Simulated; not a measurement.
# Ba (Im-3m): phonon-mediated transition temperature

Aim: the phonon-mediated transition temperature of Ba (Im-3m) at ambient pressure, over a range of μ*. The cell shown first is a relaxed one, from steps not shown here.

Program: an electronic-structure code. Level of theory: DFT PBE, scalar-relativistic, plane waves, PseudoDojo norm-conserving pseudopotentials, in the first sound run; inputs show where later runs differ. Results are calculated unless marked as measured.

## (1) The cell after earlier relaxation steps

It takes space group Im-3m (No. 229, cubic). Conventional cell: a = 5.012 Å, b = 5.012 Å, c = 5.012 Å, α = 90.00°, β = 90.00°, γ = 90.00°. Nearest to Ba lie 8 Ba at 4.34 Å.

## (2) Coupling and resistivity: PseudoDojo files

The run that gives the couplings also evaluates McMillan's and Allen and Dynes's formulas and, where asked, the Eliashberg equations, over a range of μ*.

Contents of input.yaml:

```yaml
crystal:
  lattice:
    - [-2.5062066887, 2.5062066887, 2.5062066887]
    - [2.5062066887, -2.5062066887, 2.5062066887]
    - [2.5062066887, 2.5062066887, -2.5062066887]
  atoms:
    - { symbol: Ba, position: [0.0, 0.0, 0.0] }
kpoints:
  mp_grid: { grid: [12, 12, 12] }
hamiltonian:
  xc: pbe
  pseudopotentials: { kind: nc, accuracy: standard }
scf:
  occupations: { method: methfessel_paxton, width: 0.2 }
output:
  eigenvalues: true
phonons:
  method: dfpt
  qmesh: [4, 4, 4]
  temperatures: { t_max: 1000, t_step: 50 }
  qpath:
    path:
      - [[0.0, 0.0, 0.0], [0.5, -0.5, 0.5], [0.0, 0.0, 0.5], [0.0, 0.0, 0.0], [0.25, 0.25, 0.25], [0.5, -0.5, 0.5]]
      - [[0.25, 0.25, 0.25], [0.0, 0.0, 0.5]]
    npoints: 6
  electrical_resistivity:
    mesh: [16, 16, 16]
    temperatures: [20.0, 50.0, 80.0, 100.0, 150.0, 200.0, 273.0, 300.0, 400.0, 500.0, 600.0, 800.0]
  superconductivity: { mesh: [16, 16, 16], eliashberg_equations: false }
```

Launch:

```bash
$ dft run input.yaml --threads 16 --pin off --max-ram 92160MiB --backend cuda --events-out ev --progress --plain --runs-dir out --max-vram 78GiB
```

Numbers of over 12 decimals in the logs are rounded to 6 here.

What it wrote:

```text
Engine: dft, aarch64-unknown-linux-gnu
Pseudopotentials: kind: nc
Pseudopotential: Ba, nc, valence charge 10, recommended cutoff 770 eV (normal), Ba.nc.paw (PseudoDojo's, or run here from an input of PseudoDojo's; its table is named by hamiltonian.pseudopotentials.accuracy)
Functional definition: PBE
  parameter kappa = 0.804
  parameter beta = 0.066725
  exchange = pbe_x(kappa = kappa, mu = beta*pi^2/3)
  correlation = pbe_c(beta = beta)
[...]
Crystal: 1 atoms, lattice volume = 62.967 Å³
Basis set: ecut = 770 eV, 3055 PW (Γ), exchange–correlation on 80×80×80 points (8 copies of the dense FFT grid, shifted against one another)
Bands: 9, of which v1, the nominal top of the filled ones, is band 5 counted from 1 (4 counted from 0)
Symmetry: 48 space group operations
k-points: 72 of 1728
Non-local potential: Ba, projectors of the file, l = 0: 2, l = 1: 2, l = 2: 2, l = 3: 2
Initial density: superposition of atomic densities (chi_scale 0.1, normalization cell)
Initial wavefunctions: pseudopotential atomic-orbital guess
[...]
Functional: x = pbe(κ = 0.804, μ = 0.219515), c = pbe(β = 0.066725)
SCF iter   1: F=—  HF=-761.871047 eV  |F-HF|=—  |Δ(HF+E_count)|=         —  Δρ=5.14e-3  dr2=1.18e-2  ethr=3.10e-3  ⟨swp⟩=12.7  Hψ=9464  notcnv=0
preconditioner: auto → Kerker (q_TF=auto, 2.008 Å⁻¹)  [metal: Δε(μ)=0.013 eV  Ē_g=2.788 eV  σ=0.200 eV  W_gap=0.06  n_scr=12 (ndim 8)  ℏωp=6.6 eV  f_vac=0.000  D(μ)=1.26/eV (n_scr^D=12)]
SCF iter   2: F=—  HF=-761.873714 eV  |F-HF|=—  |Δ(HF+E_count)|=   2.67e-3  S|Δr|=    0.00e0  Δρ=3.17e-3  dr2=5.01e-3  ethr=1.18e-4  ⟨swp⟩=1.2  Hψ=1241  notcnv=0
[...]
SCF iter   9: F=-761.876482 eV  HF=-761.876482 eV  |F-HF|=7.96e-13  |Δ(HF+E_count)|=  5.50e-11  S|Δr|=    0.00e0  Δρ=4.37e-8  dr2=4.23e-13  ethr=1.00e-12  ⟨swp⟩=13.8  Hψ=6743  notcnv=0
SCF 1 converged in 9 iterations: F = -761.876482 eV  dr2 = 4.23e-13
[...]
NSCF: frozen V_eff on 72 k-points, pencils in batches of 32, up to order 36
[...]
NSCF: frozen V_eff on 72 k-points
[...]
DFPT response loops at q = (0, 0, 0) (fractional): preconditioner auto → Kerker (q_TF=auto, 2.008 Å⁻¹) (partly filled bands, converged f_vac=0.000); β = 1.00, the filter's whole step (`scf.mixing.beta` (0.50) is not read by the response loops under this deck's `scf.mixing.preconditioner`; to damp them name `kerker` or `kerker_dos`, under which they read `scf.mixing.beta`, and type it under 1.00, their step now; both keys bind the ground state too); Anderson in place of MSR1; while a model of the screening serves, it and β = 1 on shorter waves in the place of filter and β
[...]
NSCF: frozen V_eff on 72 k-points
[...]
DFPT response loops at q = (0, 0, 0.25) (fractional): mixed as the last ones told, above
[...]
DFPT response loops at q = (0, 0, -0.5) (fractional): mixed as the last ones told, above
[...]
DFPT response loops at q = (0, 0.25, 0.25) (fractional): mixed as the last ones told, above
[...]
DFPT response loops at q = (0.25, 0.25, 0.25) (fractional): mixed as the last ones told, above
[...]
DFPT response loops at q = (0.25, 0.25, -0.25) (fractional): mixed as the last ones told, above
[...]
DFPT response loops at q = (0.25, -0.5, -0.5) (fractional): mixed as the last ones told, above
[...]
DFPT response loops at q = (-0.5, -0.5, -0.5) (fractional): mixed as the last ones told, above
[...]
SCF iter   1: F=—  HF=-761.871047 eV  |F-HF|=—  |Δ(HF+E_count)|=         —  Δρ=5.14e-3  dr2=1.18e-2  ethr=3.10e-3  ⟨swp⟩=12.7  Hψ=9464  notcnv=0
SCF iter   2: F=—  HF=-761.873714 eV  |F-HF|=—  |Δ(HF+E_count)|=   2.67e-3  S|Δr|=    0.00e0  Δρ=3.17e-3  dr2=5.01e-3  ethr=1.18e-4  ⟨swp⟩=1.2  Hψ=1241  notcnv=0
SCF iter   3: F=—  HF=-761.876415 eV  |F-HF|=—  |Δ(HF+E_count)|=   2.70e-3  S|Δr|=    0.00e0  Δρ=5.73e-4  dr2=1.94e-4  ethr=5.01e-5  ⟨swp⟩=2.9  Hψ=1032  notcnv=0
SCF iter   4: F=—  HF=-761.876516 eV  |F-HF|=—  |Δ(HF+E_count)|=   1.01e-4  S|Δr|=    0.00e0  Δρ=3.20e-4  dr2=4.00e-5  ethr=1.94e-6  ⟨swp⟩=2.2  Hψ=1041  notcnv=0
SCF iter   5: F=—  HF=-761.876524 eV  |F-HF|=—  |Δ(HF+E_count)|=   7.93e-6  S|Δr|=    0.00e0  Δρ=6.88e-5  dr2=2.80e-6  ethr=4.00e-7  ⟨swp⟩=2.4  Hψ=1058  notcnv=0
[...]
SCF 2 converged in 9 iterations: F = -761.876482 eV  dr2 = 4.18e-13
[...]
SCF converged after 9 iterations
[...]
mean free path at 50 K (of a tensor a third of its trace): 85.2 nm by what each carries, 61.5 by the Fermi surface alone
  Hall coefficient in a weak field at 50 K (a third of the trace): 1.457e-9 m³/C (as a tensor it moves by 11.3 % between the two finest meshes); by each state's relaxation time: 1.613e-9 m³/C; by a constant relaxation time: 8.966e-10 m³/C
  mean free path at 80 K (of a tensor a third of its trace): 47.2 nm by what each carries, 34.6 by the Fermi surface alone
  Hall coefficient in a weak field at 80 K (a third of the trace): 1.423e-9 m³/C (as a tensor it moves by 11.3 % between the two finest meshes); by each state's relaxation time: 1.569e-9 m³/C; by a constant relaxation time: 8.966e-10 m³/C
  mean free path at 100 K (of a tensor a third of its trace): 36.7 nm by what each carries, 27.0 by the Fermi surface alone
  Hall coefficient in a weak field at 100 K (a third of the trace): 1.416e-9 m³/C (as a tensor it moves by 11.3 % between the two finest meshes); by each state's relaxation time: 1.559e-9 m³/C; by a constant relaxation time: 8.962e-10 m³/C
  mean free path at 150 K (of a tensor a third of its trace): 23.9 nm by what each carries, 17.6 by the Fermi surface alone
  Hall coefficient in a weak field at 150 K (a third of the trace): 1.411e-9 m³/C (as a tensor it moves by 11.0 % between the two finest meshes); by each state's relaxation time: 1.550e-9 m³/C; by a constant relaxation time: 8.955e-10 m³/C
  mean free path at 200 K (of a tensor a third of its trace): 17.7 nm by what each carries, 13.1 by the Fermi surface alone
  Hall coefficient in a weak field at 200 K (a third of the trace): 1.413e-9 m³/C (as a tensor it moves by 10.4 % between the two finest meshes); by each state's relaxation time: 1.549e-9 m³/C; by a constant relaxation time: 8.951e-10 m³/C
  mean free path at 273 K (of a tensor a third of its trace): 12.9 nm by what each carries, 9.48 by the Fermi surface alone
  Hall coefficient in a weak field at 273 K (a third of the trace): 1.419e-9 m³/C (as a tensor it moves by 9.2 % between the two finest meshes); by each state's relaxation time: 1.550e-9 m³/C; by a constant relaxation time: 8.938e-10 m³/C
  mean free path at 300 K (of a tensor a third of its trace): 11.7 nm by what each carries, 8.60 by the Fermi surface alone
  Hall coefficient in a weak field at 300 K (a third of the trace): 1.423e-9 m³/C (as a tensor it moves by 8.8 % between the two finest meshes); by each state's relaxation time: 1.550e-9 m³/C; by a constant relaxation time: 8.930e-10 m³/C
  mean free path at 400 K (of a tensor a third of its trace): 8.69 nm by what each carries, 6.38 by the Fermi surface alone
  Hall coefficient in a weak field at 400 K (a third of the trace): 1.437e-9 m³/C (as a tensor it moves by 7.1 % between the two finest meshes); by each state's relaxation time: 1.555e-9 m³/C; by a constant relaxation time: 8.875e-10 m³/C
  mean free path at 500 K (of a tensor a third of its trace): 6.89 nm by what each carries, 5.04 by the Fermi surface alone
  Hall coefficient in a weak field at 500 K (a third of the trace): 1.453e-9 m³/C (as a tensor it moves by 5.6 % between the two finest meshes); by each state's relaxation time: 1.557e-9 m³/C; by a constant relaxation time: 8.781e-10 m³/C
  mean free path at 600 K (of a tensor a third of its trace): 5.68 nm by what each carries, 4.14 by the Fermi surface alone
  Hall coefficient in a weak field at 600 K (a third of the trace): 1.468e-9 m³/C (as a tensor it moves by 4.2 % between the two finest meshes); by each state's relaxation time: 1.557e-9 m³/C; by a constant relaxation time: 8.644e-10 m³/C
  mean free path at 800 K (of a tensor a third of its trace): 4.18 nm by what each carries, 3.03 by the Fermi surface alone
  Hall coefficient in a weak field at 800 K (a third of the trace): 1.478e-9 m³/C (as a tensor it moves by 2.2 % between the two finest meshes); by each state's relaxation time: 1.535e-9 m³/C; by a constant relaxation time: 8.251e-10 m³/C
  the resistivity times a path that all electrons share, by the Fermi surface of the deck's mesh alone (a third of the trace): 2.535e-15 Ω·m²
  not converged in the mesh (λ; λ_tr; the resistivity at 20 K by 21.91 %; the resistivity at 50 K by 19.60 %; the resistivity at 80 K by 19.00 %; the resistivity at 100 K by 18.74 %; the resistivity at 150 K by 18.09 %; the resistivity at 200 K by 17.36 %; the resistivity at 273 K by 16.22 %; the resistivity at 300 K by 15.79 %; the resistivity at 400 K by 14.22 %; the resistivity at 500 K by 12.78 %; the resistivity [...]
  vibrations of 64 cells: unjudged by the run; compare a larger repeat
  the changes of the potential over all sites missed a rigid shift's by 0.00 % (the site terms' by 0.00 %)
  at the force constants' own smearing the fine mesh and the k-points of their solves give squared frequencies that differ by 2.5 % of the larger at the most, at (0, 0, -0.5)
--- Superconductivity: potentials and phonons of a 4×4×4 supercell ---
  pairing by harmonic phonons, in the closed forms alone; spin fluctuations are left out, and so is spin–orbit coupling
           mesh         λ    ħω_log (meV)  μ* declared at (meV)
       16×16×16    0.2375           4.875                5.614
          8×8×8    0.2240           4.592                5.369
          4×4×4    0.1286           4.485                5.256
  λ by the species' shares of the modes' patterns: Ba 0.2375
  transition temperature on the deck's mesh (K), isotropic and anisotropic, restricted to the Fermi surface (FSR) and over the full bandwidth (FBW), and the last with the density of states resolved in a narrower window:
        μ*   McMillan   Allen–Dynes      iso. FSR      iso. FBW    aniso. FSR    aniso. FBW  narrow window
      0.08      0.007         0.007             -             -             -             -              -
      0.10      0.001         0.001             -             -             -             -              -
      0.12      0.000         0.000             -             -             -             -              -
      0.13      0.000         0.000             -             -             -             -              -
      0.14      0.000         0.000             -             -             -             -              -
      0.16      0.000         0.000             -             -             -             -              -
      0.20      0.000         0.000             -             -             -             -              -
  not judged without the Eliashberg equations: between neighbouring meshes, the two finest first, λ moves by 5.71 % and 42.57 %
  vibrations of 64 cells: unjudged by the run; compare a larger repeat
  the changes of the potential over all sites missed a rigid shift's by 0.00 % (the site terms' by 0.00 %)
  at the force constants' own smearing the fine mesh and the k-points of their solves give squared frequencies that differ by 2.5 % of the larger at the most, at (0, 0, -0.5)
```

It took 39 s on 1 × NVIDIA GB200 with 16 threads of Arm Neoverse V2, shared host; peak memory 7.3 GiB; 5.9 min of CPU time.

Numbers from this step:

```yaml
volume_per_atom: 62.97 Å³/atom
metallic_on_mesh: yes
gap_on_the_k_mesh: 0 eV
zero_point_energy: 0.009405 eV/cell
share_of_imaginary_modes_in_the_plain_interpolation_between_solved_wavevectors: 0
highest_frequency_solved_or_plainly_interpolated: 75.21 cm⁻¹
debye_temperature_second_moment: 99 K
resistivity_at_300_k: 29.47 μΩ cm
coupling_constant_lambda: 0.2375
density_of_states_at_the_fermi_level: 0.6005 states/eV a spin and cell
log_mean_phonon_energy_omega_log: 4.875 meV
transport_coupling_constant_lambda_tr: 0.2185, 0.2185, 0.2185 (xx, yy, zz)
drude_plasma_energy: 2.799, 2.799, 2.799 eV (xx, yy, zz)
resistivity_times_mean_free_path: 25.35, 25.35, 25.35 × 10⁻¹⁶ Ω m² (xx, yy, zz)
second_moment_phonon_energy_omega: 5.614 meV
coupling_lambda_by_branch: 0.141, 0.0542, 0.0426 (branches by rank of frequency)
```

An empty cell: under 1 mK by a formula, or no transition down to the floor of the Eliashberg search. Transition temperatures:

```csv
μ*,McMillan Tc (K),Allen–Dynes Tc (K)
0.08,0.0069,0.00695
0.1,0.00133,0.00133
0.12,-,-
0.13,-,-
0.14,-,-
0.16,-,-
0.2,-,-
```

## (3) Coupling and resistivity: finite displacements

Finite displacements in a supercell are the other road to force constants and couplings; here with the base functional.

This step: DFT PBE, scalar-relativistic, plane waves, PAW; PAW set soft_1.

input.yaml: that of step 2 with these lines changed.

```diff
@@ -2,5 +2,5 @@
   lattice:
-    - [-2.5062066887, 2.5062066887, 2.5062066887]
-    - [2.5062066887, -2.5062066887, 2.5062066887]
-    - [2.5062066887, 2.5062066887, -2.5062066887]
+    - [-2.5065, 2.5065, 2.5065]
+    - [2.5065, -2.5065, 2.5065]
+    - [2.5065, 2.5065, -2.5065]
   atoms:
@@ -11,3 +11,3 @@
   xc: pbe
-  pseudopotentials: { kind: nc, accuracy: standard }
+  pseudopotentials: { kind: paw, paw: { folder: soft_1 } }
 scf:
@@ -17,4 +17,4 @@
 phonons:
-  method: dfpt
-  qmesh: [4, 4, 4]
+  method: fd
+  supercell: [4, 4, 4]
   temperatures: { t_max: 1000, t_step: 50 }
```

What it wrote:

```text
[...]
Crystal: 64 atoms, lattice volume = 4031.281 Å³
Basis set: ecut = 420 eV, 78709 PW (Γ), exchange–correlation on 240×240×240 points (8 copies of the dense FFT grid, shifted against one another)
Bands: 576, of which v1, the nominal top of the filled ones, is band 320 counted from 1 (319 counted from 0)
Symmetry: 3072 space group operations
k-points: 4 of 27
[...]
SCF iter   1: F=—  HF=-380780.789129 eV  |F-HF|=—  |Δ(HF+E_count)|=         —  Δρ=2.13e-8  dr2=1.11e-11  ethr=1.00e-12  ⟨swp⟩=3.0  Hψ=5460  notcnv=0
[...]
SCF iter   2: F=-380780.789129 eV  HF=-380780.789129 eV  |F-HF|=1.16e-10  |Δ(HF+E_count)|=  5.82e-11  S|Δr|=    0.00e0  Δρ=1.34e-8  dr2=4.54e-12  ethr=1.00e-12  ⟨swp⟩=2.0  Hψ=3612  notcnv=0
SCF 1 converged in 2 iterations: F = -380780.789129 eV  dr2 = 4.54e-12
[...]
Symmetry: 8 space group operations
k-points: 6 of 27 (time reversal used)
[...]
iter 1 solved again at ethr=3.52e-9 eV; its pass at ethr=3.10e-3 eV (dr2=2.25e-5 eV) is discarded
[...]
SCF iter   7: F=-380780.789125 eV  HF=-380780.789125 eV  |F-HF|=1.16e-10  |Δ(HF+E_count)|=  1.75e-10  S|Δr|=    0.00e0  Δρ=2.54e-9  dr2=8.50e-13  ethr=1.00e-12  ⟨swp⟩=5.3  Hψ=9773  notcnv=0
SCF 2 converged in 7 iterations: F = -380780.789125 eV  dr2 = 8.50e-13
[...]
Crystal: 1 atoms, lattice volume = 62.989 Å³
Basis set: ecut = 420 eV, 1253 PW (Γ), exchange–correlation on 60×60×60 points (8 copies of the dense FFT grid, shifted against one another)
Bands: 9, of which v1, the nominal top of the filled ones, is band 5 counted from 1 (4 counted from 0)
[...]
SCF iter   1: F=—  HF=-5949.693099 eV  |F-HF|=—  |Δ(HF+E_count)|=         —  Δρ=4.91e-3  dr2=1.06e-2  ethr=3.10e-3  ⟨swp⟩=7.2  Hψ=5781  notcnv=0
[...]
SCF iter   7: F=—  HF=-5949.699830 eV  |F-HF|=—  |Δ(HF+E_count)|=   2.46e-8  S|Δr|=    0.00e0  Δρ=1.25e-6  dr2=8.89e-10  ethr=1.20e-9  ⟨swp⟩=2.2  Hψ=950  notcnv=0
[...]
SCF 3 converged in 8 iterations: F = -5949.699830 eV  dr2 = 1.26e-11
[...]
SCF converged after 2 iterations
[...]
vibrations of 64 cells: unjudged by the run; compare a larger repeat
[...]
--- Superconductivity: potentials and phonons of a 4×4×4 supercell ---
[...]
mesh         λ    ħω_log (meV)  μ* declared at (meV)
       16×16×16    0.2379           4.876                5.614
          8×8×8    0.2246           4.591                5.367
          4×4×4    0.1291           4.480                5.251
  λ by the species' shares of the modes' patterns: Ba 0.2379
[...]
0.08      0.007         0.007             -             -             -             -              -
      0.10      0.001         0.001             -             -             -             -              -
      0.12      0.000         0.000             -             -             -             -              -
      0.13      0.000         0.000             -             -             -             -              -
      0.14      0.000         0.000             -             -             -             -              -
      0.16      0.000         0.000             -             -             -             -              -
      0.20      0.000         0.000             -             -             -             -              -
[...]
vibrations of 64 cells: unjudged by the run; compare a larger repeat
[...]
```

Wall time 33 s (1 × NVIDIA GB200 with 16 threads); peak memory 6.9 GiB.

Numbers from this step:

* volume per atom: 62.99 Å³/atom
* zero point energy: 0.009403 eV/cell
* highest frequency, solved or plainly interpolated: 75.2 cm⁻¹
* resistivity at 300 K: 29.5 μΩ cm
* coupling constant λ: 0.2379
* density of states at the Fermi level: 0.6013 states/eV a spin and cell
* log mean phonon energy ħω_log: 4.876 meV
* transport coupling constant λ_tr: 0.2188, 0.2188, 0.2188 (xx, yy, zz)
* Drude plasma energy: 2.801, 2.801, 2.801 eV (xx, yy, zz)
* resistivity times mean free path: 25.32, 25.32, 25.32 × 10⁻¹⁶ Ω m² (xx, yy, zz)
* coupling λ by branch: 0.141, 0.0543, 0.0426 (branches by rank of frequency)

An empty cell: under 1 mK by a formula, or no transition down to the floor of the Eliashberg search. Transition temperatures:

```csv
μ*,McMillan Tc (K),Allen–Dynes Tc (K)
0.08,0.00702,0.00707
0.1,0.00136,0.00137
0.12,-,-
0.13,-,-
0.14,-,-
0.16,-,-
0.2,-,-
```

(Continued in part 2 of 2.)

[Logs are printed without paths, hosts, clocks, repeated set-up lines and the standing remarks that a program may print on its own settings, such as how far it seeks lower states.]

[Hosts, paths, dates, database ids (printed as entryN), source tags and the programs' standing remarks are cut or masked in the printed files.]
